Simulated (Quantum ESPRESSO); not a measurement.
# Tuning a hybrid functional on BN, part 3 of 3

Aim: the gap of BN for a series of mixing parameters, and the slope.

Quantum ESPRESSO 7.5; DFT PBE, scalar-relativistic, plane waves, PseudoDojo norm-conserving pseudopotentials, table sr-pbe-0.4.1-standard (the session's first sound run).

So far. Step 7 (Hybrid run, α = 0.2): At α = 0.2 the gap is 6.147 eV, +410 meV from α = 0.15.

### Step 8. Hybrid run, α = 0.25

Level of this step: DFT PBE0-type hybrid, scalar-relativistic, plane waves, PseudoDojo norm-conserving pseudopotentials, table sr-pbe-0.4.1-standard (Quantum ESPRESSO).

Against step 7, at the same geometry, the exact exchange changes.

scf.in reads:

```
&control
   calculation = 'scf'
   prefix = 'x'
   outdir = './tmp'
   pseudo_dir = './pseudo'
   tprnfor = .false.
   tstress = .false.
/
&system
   ibrav = 0
   nat = 2
   ntyp = 2
   ecutwfc = 84.0
   input_dft = 'pbe0'
   occupations = 'fixed'
   nbnd = 6
   nqx1 = 6
   nqx2 = 6
   nqx3 = 6
   ecutfock = 126
   exx_fraction = 0.25
/
&electrons
   conv_thr = 1.0d-08
   mixing_beta = 0.7
   electron_maxstep = 100
/
ATOMIC_SPECIES
 B      10.8100  B.upf
 N      14.0070  N.upf
CELL_PARAMETERS angstrom
     0.000000000    1.813001000    1.813001000
     1.813001000    0.000000000    1.813001000
     1.813001000    1.813001000    0.000000000
ATOMIC_POSITIONS crystal
 B      0.000000000   0.000000000   0.000000000
 N      0.250000000   0.250000000   0.250000000
K_POINTS automatic
 6 6 6 0 0 0
```

Started as:

```sh
$ OMP_NUM_THREADS=1 mpirun -n 4 pw.x -nk 4 -in scf.in > scf.out
```

What it wrote:

```text
[banner, memory and clock lines left out]
Program PWSCF v.7.5

     IMPORTANT: XC functional enforced from input :
     Exchange-correlation= PBE0
                           (   6   4   8   4   0   0   0)
     EXX-fraction              =        0.25
     Any further DFT definition will be discarded
     Please, verify this is what you really want

     EXX fraction changed:   0.25
     Message from routine setup :
     BEWARE: nonlinear core correction is not consistent with hybrid XC
[...]
convergence has been achieved in   1 iterations

     Using ACE for calculation of exact exchange
     ACE projected onto     6 (nbndproj) and applied to     6 (nbnd) bands
     BEWARE: negative dexx:  -0.381E-08

!!   total energy              =     -26.50601046 Ry
     Harris-Foulkes estimate   =     -26.50601046 Ry
     est. exchange err (dexx)  =          3.8E-09 Ry
     - averaged Fock potential =       3.38960119 Ry
     + Fock energy (ACE)       =      -1.69480824 Ry

     EXX self-consistency reached

     XML data file, charge density, pseudopotentials, collected wavefunctions
```

Elapsed: 31 s, on 4 MPI ranks of Arm Neoverse V1, shared host; peak memory 0.17 GiB.

At α = 0.25 the gap is 6.560 eV, +413 meV from α = 0.2.

### Step 9. Hybrid run, α = 0.3

Against step 8, at the same geometry, the exact exchange changes.

Changes to scf.in since step 8:

```diff
@@ -20,3 +20,3 @@
    ecutfock = 126
-   exx_fraction = 0.25
+   exx_fraction = 0.3
 /
```

What it wrote:

```text
[banner, memory and clock lines left out]
Program PWSCF v.7.5

     IMPORTANT: XC functional enforced from input :
     Exchange-correlation= PBE0
                           (   6   4   8   4   0   0   0)
     EXX-fraction              =        0.25
     Any further DFT definition will be discarded
     Please, verify this is what you really want

     EXX fraction changed:   0.30
     Message from routine setup :
     BEWARE: nonlinear core correction is not consistent with hybrid XC
[...]
convergence has been achieved in   1 iterations

     Using ACE for calculation of exact exchange
     ACE projected onto     6 (nbndproj) and applied to     6 (nbnd) bands
     BEWARE: negative dexx:  -0.482E-08

!!   total energy              =     -26.44683733 Ry
     Harris-Foulkes estimate   =     -26.44683734 Ry
     est. exchange err (dexx)  =          4.8E-09 Ry
     - averaged Fock potential =       4.06889880 Ry
     + Fock energy (ACE)       =      -2.03446581 Ry

     EXX self-consistency reached

     XML data file, charge density, pseudopotentials, collected wavefunctions
```

The job ended after 31 s (4 MPI ranks; peak memory 0.17 GiB).

At α = 0.3 the gap is 6.975 eV, +415 meV from α = 0.25.

### Step 10. Hybrid run, α = 0.35

The geometry of step 9 again, with the exact exchange changed.

Changes to scf.in since step 9:

```diff
@@ -20,3 +20,3 @@
    ecutfock = 126
-   exx_fraction = 0.3
+   exx_fraction = 0.35
 /
```

What it wrote:

```text
[banner, memory and clock lines left out]
Program PWSCF v.7.5

     IMPORTANT: XC functional enforced from input :
     Exchange-correlation= PBE0
                           (   6   4   8   4   0   0   0)
     EXX-fraction              =        0.25
     Any further DFT definition will be discarded
     Please, verify this is what you really want

     EXX fraction changed:   0.35
     Message from routine setup :
     BEWARE: nonlinear core correction is not consistent with hybrid XC
[...]
estimated scf accuracy    <          5.9E-09 Ry

     convergence has been achieved in   1 iterations

     Using ACE for calculation of exact exchange
     ACE projected onto     6 (nbndproj) and applied to     6 (nbnd) bands

!!   total energy              =     -26.38788533 Ry
     Harris-Foulkes estimate   =     -26.38788534 Ry
     est. exchange err (dexx)  =          9.2E-10 Ry
     - averaged Fock potential =       4.74864468 Ry
     + Fock energy (ACE)       =      -2.37433592 Ry

     EXX self-consistency reached

     XML data file, charge density, pseudopotentials, collected wavefunctions
```

Run time: 36 s. Hardware: 4 MPI ranks; peak memory 0.17 GiB; 2.4 min of CPU time.

At α = 0.35 the gap is 7.393 eV, +417 meV from α = 0.3.

### Step 11. Hybrid run, α = 0.4

The geometry of step 10 again, with the exact exchange changed.

Changes to scf.in since step 10:

```diff
@@ -20,3 +20,3 @@
    ecutfock = 126
-   exx_fraction = 0.35
+   exx_fraction = 0.4
 /
```

What it wrote:

```text
[banner, memory and clock lines left out]
Program PWSCF v.7.5

     IMPORTANT: XC functional enforced from input :
     Exchange-correlation= PBE0
                           (   6   4   8   4   0   0   0)
     EXX-fraction              =        0.25
     Any further DFT definition will be discarded
     Please, verify this is what you really want

     EXX fraction changed:   0.40
     Message from routine setup :
     BEWARE: nonlinear core correction is not consistent with hybrid XC
[...]
convergence has been achieved in   2 iterations

     Using ACE for calculation of exact exchange
     ACE projected onto     6 (nbndproj) and applied to     6 (nbnd) bands
     BEWARE: negative dexx:  -0.829E-08

!!   total energy              =     -26.32915073 Ry
     Harris-Foulkes estimate   =     -26.32915074 Ry
     est. exchange err (dexx)  =          8.3E-09 Ry
     - averaged Fock potential =       5.42869658 Ry
     + Fock energy (ACE)       =      -2.71437354 Ry

     EXX self-consistency reached

     XML data file, charge density, pseudopotentials, collected wavefunctions
```

Wall time 30 s (4 MPI ranks); peak memory 0.17 GiB.

At α = 0.4 the gap is 7.811 eV, +418 meV from α = 0.35.

### Step 12. Hybrid run, α = 0.45

Against step 11, at the same geometry, the exact exchange changes.

Changes to scf.in since step 11:

```diff
@@ -20,3 +20,3 @@
    ecutfock = 126
-   exx_fraction = 0.4
+   exx_fraction = 0.45
 /
```

What it wrote:

```text
[banner, memory and clock lines left out]
Program PWSCF v.7.5

     IMPORTANT: XC functional enforced from input :
     Exchange-correlation= PBE0
                           (   6   4   8   4   0   0   0)
     EXX-fraction              =        0.25
     Any further DFT definition will be discarded
     Please, verify this is what you really want

     EXX fraction changed:   0.45
     Message from routine setup :
     BEWARE: nonlinear core correction is not consistent with hybrid XC
[...]
estimated scf accuracy    <          2.1E-10 Ry

     convergence has been achieved in   3 iterations

     Using ACE for calculation of exact exchange
     ACE projected onto     6 (nbndproj) and applied to     6 (nbnd) bands

!!   total energy              =     -26.27062993 Ry
     Harris-Foulkes estimate   =     -26.27062993 Ry
     est. exchange err (dexx)  =          5.3E-09 Ry
     - averaged Fock potential =       6.10920806 Ry
     + Fock energy (ACE)       =      -3.05465416 Ry

     EXX self-consistency reached

     XML data file, charge density, pseudopotentials, collected wavefunctions
```

Run time: 31 s. Hardware: 4 MPI ranks; peak memory 0.17 GiB.

At α = 0.45 the gap is 8.232 eV, +421 meV from α = 0.4.

### Step 13. What came out

| Quantity | Value |
| --- | --- |
| α = 0.01 | gap 4.601 eV |
| α = 0.05 | gap 4.923 eV |
| α = 0.1 | gap 5.329 eV |
| α = 0.15 | gap 5.737 eV |
| α = 0.2 | gap 6.147 eV |
| α = 0.25 | gap 6.560 eV |
| α = 0.3 | gap 6.975 eV |
| α = 0.35 | gap 7.393 eV |
| α = 0.4 | gap 7.811 eV |
| α = 0.45 | gap 8.232 eV |

**Reading.** The gap grows almost linearly with the share α of exact exchange: E_g = 4.51 eV + 8.25 eV · α, with a largest miss of 13 meV. The exchange is unscreened, so its long-range part is mixed in too and converges slowly with the mesh. The gap is read on the 6×6×6 mesh, with exchange summed on 6×6×6 points; an extremum off the mesh would lower it, and a coarse exchange sum shifts gap and slope. Total energies of these runs are not comparable with the semilocal one. The pseudopotentials and their core corrections were made with PBE.

[Launcher and loader lines and one remark on files are left out of these logs.]

[Logs are printed without paths, hosts, clocks, repeated set-up lines and the standing remarks that a program may print on its own settings, such as how far it seeks lower states.]

[Hosts, paths, dates, database ids (printed as entryN), source tags and the programs' standing remarks are cut or masked in the printed files.]
